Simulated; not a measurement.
# GaN (F-43m): H_i (bond centre, by N), q = −1, part 2 of 2

Wanted: the geometry of H_i (bond centre, by N) at charge −1 in GaN (F-43m), and the states that it brings. We take a cell of 54 host atoms with 1 H put in.

Plane-wave PAW DFT, r2SCAN; relaxation and single points of a defect supercell at fixed charge in a uniform background.

So far: The structure; Relaxing the atoms, r2SCAN.

## (3) Single point on the relaxed structure

Level of this step: plane-wave PAW DFT, r2SCAN; single point of a charged defect supercell on the structure relaxed with r2SCAN.

This run also reports how far each state near the gap is spread.

Input file qm1.point/input.yaml:

```yaml
crystal:
  checkpoint: "../qm1.relax.run"
  host: checkpoint
total_charge: -1
basis:
  ecutwfc: 500
  xc_grid: 2
hamiltonian:
  xc: r2scan
kpoints:
  mp_grid: { grid: [2, 2, 2], shift: [0.5, 0.5, 0.5] }
scf:
  occupations: { method: fixed }
  max_iter: 80
output:
  forces: true
  eigenvalues: true
  charged_corrections:
    epsilon: 6.01
    static_epsilon: 10.56
    defect_position: [0.375, 0.541667, 0.375]
  eigenstates: { localisation: true }
  populations: true
  band_densities: [{ bands: [v1, v1] }, { bands: [c1, c1] }]
  write_density: true
  write_potential: true
  volumetric_format: npy
  elf: true
checkpoint:
  read: "../qm1.relax.run"
  write: "../qm1.point.run"
  compress: false
  write_wavefunctions: false
  write_every: 100000
```

Started as:

```
$ dft run input.yaml --threads 4 --pin off --max-ram 7536MiB --backend cpu --events-out ev --progress --plain --runs-dir out
```

Numbers of over 12 decimals in the logs are rounded to 6 here.

The log of the run:

```text
[...]
crystal.checkpoint: the structure is that of <dir>, a `relax` run, at its step 9: its result, under r2scan at a charge of -1 e; 55 atoms read, 0 with a starting moment; crystal.structure_sha256 for this input is
[...]
Crystal: 55 atoms, lattice volume = 614.323 Å³
Basis set: ecut = 500 eV, 15593 PW (Γ), exchange–correlation on 144×144×144 points (8 copies of the dense FFT grid, shifted against one another)
Bands: 299, of which v1, the nominal top of the filled ones, is band 244 counted from 1 (243 counted from 0)
Symmetry: 1 space group operations
[...]
k-points: 4 of 8 (time reversal used)
[...]
Stability of the state it starts from, as read at its close in the unpolarized treatment: not read negative (Ritz values of 1 − χ₀K, real part plus size of imaginary part, from 1.1 to 1.5, by its mixing steps under no symmetry)
[...]
SCF iter   1: F=—  HF=-112761.971524 eV  |F-HF|=—  |Δ(HF+E_count)|=         —  Δρ=9.83e-7  dr2=7.96e-9  dr2_τ=1.17e-9  ethr=5.16e-12  ⟨swp⟩=3.0  Hψ=2943  notcnv=0
[...]
SCF iter   2: F=-112761.971524 eV  HF=-112761.971524 eV  |F-HF|=9.90e-10  |Δ(HF+E_count)|=   1.50e-9  Δρ=6.50e-7  dr2=3.64e-9  dr2_τ=5.96e-11  ethr=1.63e-12  ⟨swp⟩=7.0  Hψ=5675  notcnv=0
SCF 1 converged in 2 iterations: F = -112761.971524 eV  dr2 = 3.64e-9
[...]
SCF converged after 2 iterations
Free energy (F): -112761.971524 eV
[...]
Internal energy: -112761.971524 eV  (E = F + TS)
E sigma→0 (E₀):  -112761.971524 eV
Fermi energy:    12.809513 eV
[...]
--- Forces (eV/Å), atoms counted from 1 ---
  atom   1  Ga    -0.00091811     0.00079733     0.00045159
  atom   2  N     -0.00225795     0.00093144     0.00003950
  [... 13 atoms left out ...]
  atom  16  N     -0.00026458     0.00067411     0.00092674
  atom  17  Ga     0.00156863    -0.00046215     0.00000112
  [... 9 atoms left out ...]
  atom  27  Ga     0.00465878    -0.00318458    -0.00120086
  atom  28  N     -0.01578873     0.00474514     0.01858629
  atom  29  Ga     0.00554448    -0.00473171     0.00032074
  [... 2 atoms left out ...]
  atom  32  N      0.00102246    -0.00241362     0.00135351
  atom  33  Ga     0.00305076    -0.00077005    -0.00593996
  atom  34  N      0.00166804    -0.00095252     0.00042853
  [... 10 atoms left out ...]
  atom  45  Ga    -0.00193816     0.00325267    -0.00248319
  [... 9 atoms left out ...]
  atom  55  H      0.00114141    -0.00086479    -0.00210982
  max |Σ_I F_I| component: 2.10e-3 eV/Å
--- Charged-cell corrections in eV (Makov–Payne, q = -1.000 e, ε = 6.010 of the electrons, 10.560 with the ions) ---
[...]
E_corr1          = +0.407025  (monopole, q²α_M/2εL)
  F Makov-Payne    = n/a  (the rows are of the electrons' constant alone; dft place-levels tells what screens the charge)
[...]
--- Band table (eV) ---
[...]
[... further k-points left out ...]
--- Löwdin populations: 55 sites ---
  site symbol       q [e]
     0     Ga     12.2082
     1      N      5.7825
  [... 13 atoms left out ...]
    15      N      5.7800
    16     Ga     12.2056
  [... 9 atoms left out ...]
    26     Ga     12.1996
    27      N      5.7895
    28     Ga     12.2021
  [... 2 atoms left out ...]
    31      N      5.7803
    32     Ga     12.5737
    33      N      5.7800
  [... 10 atoms left out ...]
    44     Ga     12.2025
  [... 9 atoms left out ...]
    54      H      0.7974
  spilling = 0.002289 (of n_electrons = 488.000000)
--- Band densities, each state counted as filled ---
  window                                       electrons  max residual (eV)  cut levels
  bands: [v1, v1]                               2.000000             1.1e-9           0
  bands: [c1, c1]                               2.000000             2.6e-5           0
```

Elapsed: 56 s, on 4 threads of Arm Neoverse V1, shared host; peak memory 4.3 GiB; 3.7 min of CPU time.

States next to the filling edge at the first k-point, on the run's own zero (eigenstates.tsv). The participation number counts the atoms that a state is spread over, of 55; bands count from 0.

```csv
spin,band,energy (eV),occupation,participation,largest share on,share
both,238,8.751,2.00,29.8,N24,0.07
both,239,8.948,2.00,35.6,N40,0.05
both,240,8.951,2.00,33.3,N22,0.07
both,241,9.366,2.00,35.3,N54,0.04
both,242,9.399,2.00,34.8,N24,0.04
both,243,12.093,2.00,36.7,H55,0.07
both,244,12.924,0.00,14.7,Ga33,0.16
both,245,13.921,0.00,51.7,Ga27,0.03
both,246,14.071,0.00,49.7,Ga33,0.04
both,247,14.099,0.00,49.8,Ga7,0.03
both,248,14.213,0.00,48.4,Ga5,0.03
```

Under r2SCAN at the first k-point of a 2×2×2 shifted mesh, the highest filled state is spread over 37 of 55 atoms, and the lowest empty one, 0.83 eV above it, is spread over 15 of 55 atoms.

Valence electrons by atom (Löwdin), nearest atoms first, with the excess over far atoms of the same element, which can also hold differences between inequivalent host sites (the log counts sites from 0):

```csv
atom,distance from the centre (Å),electrons,excess
H55,0.52,0.797,-
Ga33,1.19,12.574,0.364
N28,1.57,5.789,0.007
Ga45,2.54,12.203,-0.008
Ga29,2.54,12.202,-0.008
Ga27,2.55,12.200,-0.011
N16,2.56,5.780,-0.002
N32,2.56,5.780,-0.002
```

Smooth density of the highest filled band in the bc plane at fractional x = 0.375, through the centre, with atoms of Ga and N and H within 0.45 Å of it.

Ten even steps from '_' (0.00 Å⁻³) to '@' (0.16 Å⁻³), each cell a mean:
```
______________________________________________________
______________________________________________________
______________________________________________________
______________________________________________________
__....________________________________________________
______________________________________________________
______________________________________________________
______________________________________________________
______________________________________________________
______________________________________________________
______________________________________________________
____________________::______....______________________
__________________::%%++____::--::____--::__..________
__....______________**%%::..==**++::__--##::....______
____________________..::....**@@@@++..__--==__________
__________________________..++@@@@++::____..__________
____________________________--**%%++....______________
____________________________..--++++::..______________
______________________________......__________________
______________________________________....____________
______________________________________--**--__________
______________________________________::++::__________
____________________________________________..________
____________________________________________....______
```
Columns run along b (9.5 Å), rows up along c (9.5 Å). Atoms in or near the plane, at fractional coordinates: Ga at (0.01, 0.00), N at (0.09, 0.08), Ga at (0.01, 0.33), N at (0.08, 0.42), Ga at (0.00, 0.67), N at (0.08, 0.75), Ga at (0.34, 0.00), N at (0.42, 0.08), Ga at (0.32, 0.33), Ga at (0.32, 0.68), N at (0.42, 0.75), Ga at (0.67, 0.00), N at (0.76, 0.07), Ga at (0.69, 0.32) and more.

Smooth density of the lowest empty band in the bc plane at fractional x = 0.375, through the centre, with atoms of Ga and N and H within 0.45 Å of it.

Ten even steps from '0' (0.000 Å⁻³) to '9' (0.066 Å⁻³), each cell a mean:
```
000000000000000000000000000
000000000000000000000000000
000000000000000000000000000
000000000000000000000000000
012000000023100000012100000
002200000013310000012310000
000100000000110000000210000
000000000000000000000000000
000000000000000000000000000
000000000000000000000000000
000000000000000000000000000
000000000110001000000000000
011100000164002210012210000
012100000045114642013331000
001100000001016984101211000
000000000000015994200000000
000000000000002685110000000
000000000000001244210011000
000000000000000011100011100
000000000000000000000001100
013200000011000000012100000
014520000013200000012310000
001320000001210000000231000
000000000000000000000021000
```
Columns run along b (9.5 Å), rows up along c (9.5 Å). Atoms in or near the plane, at fractional coordinates: Ga at (0.01, 0.00), N at (0.09, 0.08), Ga at (0.01, 0.33), N at (0.08, 0.42), Ga at (0.00, 0.67), N at (0.08, 0.75), Ga at (0.34, 0.00), N at (0.42, 0.08), Ga at (0.32, 0.33), Ga at (0.32, 0.68), N at (0.42, 0.75), Ga at (0.67, 0.00), N at (0.76, 0.07), Ga at (0.69, 0.32) and more.

Electrostatic potential energy in the bc plane at fractional x = 0.375, through the centre, with atoms of Ga and N and H within 0.45 Å of it. With pseudopotentials it is smooth inside the atoms' cores, unlike the true potential.

Ten even steps from '0' (-34 eV) to '9' (13 eV), each cell a mean:
```
446999754446999754446999854
446899975446899975446899975
767899998767899998767999998
867999999877999999877999999
821499999831489999831499999
840068767840058878840058777
675367544674147655674257644
458898544468888644458888644
446999754447999754446999754
446899975457999975446899975
767999998778999998667999998
877999997579999999977899999
821599997337899999951389999
830068778646448988961028878
674257545688626865675227655
457888544468988854457888644
446999644457999965445899854
446899865457999986545799975
767899998668999999766899998
977999999877999999988899999
841489999831489999962489999
850048878840058877850038878
674137654674147644574027655
458888644458888644457778644
```
Columns run along b (9.5 Å; values clipped at the 3rd and 97th percentile), rows up along c (9.5 Å). Atoms in or near the plane, at fractional coordinates: Ga at (0.01, 0.00), N at (0.09, 0.08), Ga at (0.01, 0.33), N at (0.08, 0.42), Ga at (0.00, 0.67), N at (0.08, 0.75), Ga at (0.34, 0.00), N at (0.42, 0.08), Ga at (0.32, 0.33), Ga at (0.32, 0.68), N at (0.42, 0.75), Ga at (0.67, 0.00), N at (0.76, 0.07), Ga at (0.69, 0.32) and more.

From the caveats of place-levels on the r2SCAN run of this state at a 2×2×2 shifted mesh, each cut to its opening words:

- charge −1: it parts from the run at its places by a charge that spreads by about 1.8 Å along one vector (1.3 Å or more is wide), by its potential at epsilon 6.01, taken [...]
- charge −1: a band-filling correction moves a carrier to the host's band edge, which changes its energy by -1.796 eV
- charge −1: the far atoms show a dipole or second moment of the defect's charge, for which the correction takes or leaves out 0.087 eV: further moments aren't read, and [...]
- charge −1: its displacements don't fall off away from the defect: farther atoms stand 0.02 Å off the host's places

## (4) What came out

```
charge                                                                 : −1
total moment                                                           : none, the run has no spin polarisation
energy gained in the first finished relaxation of this state as set up : 11.25 eV, from the start as set up
largest displacement from the places given at the start                : 0.59 Å
neighbours of H55                                                      : N 1.05, Ga 1.71, Ga 2.23, Ga 2.23, Ga 2.23, N 2.93, N 2.94, N 2.94 Å
highest filled state at the first k-point                              : spread over 37 of 55 atoms
lowest empty state at the first k-point                                : 0.83 eV above it, spread over 15 of 55 atoms
```

In words: At charge −1 the cell relaxes by 11.25 eV from its start (a figure that depends in part on that start) in its first finished relaxation; after the last one (r2SCAN) atoms stand up to 0.59 Å from the places given at the start; at the first k-point the highest filled state is spread over 37 of 55 atoms and the lowest empty one lies 0.83 eV above it. place-levels (r2SCAN) holds charge −1 at 0 μB (lowest) and 2 μB (0.15 eV over the lowest), and puts (0/−1) at 2.17 eV (with band filling) (no change of the lowest state) above the valence top, with a gap of 2.17 eV. The energy fell by 11.250 eV from the randomly displaced start; against the sites as typed, N28 ends farthest off, by 0.59 Å, once the mean shift is taken out. Against a neutral run at the same places, place-levels reads the difference in charge as wide (1.78 Å where it is widest against the cell, wide from 1.35 Å); the carrier so read can be that of either run. Under r2SCAN at a 2×2×2 shifted mesh, the place-levels run that reads this state adds a band-filling term of -1.80 eV, which it does where it finds carriers beyond a band edge of the host. Keep in mind: r2SCAN makes the gap too small and tends to spread out bound carriers.

[Logs are printed without paths, hosts, clocks, repeated set-up lines and the standing remarks that a program may print on its own settings, such as how far it seeks lower states.]

[Hosts, paths, dates, database ids (printed as entryN), source tags and the programs' standing remarks are cut or masked in the printed files.]

[A defect's name tells the site on which it was built; relaxed atoms can leave that site.]

[For some hosts the program warned that the k-mesh of the response run may be too coarse for force constants and the static dielectric constant; such warnings are not shown here.]
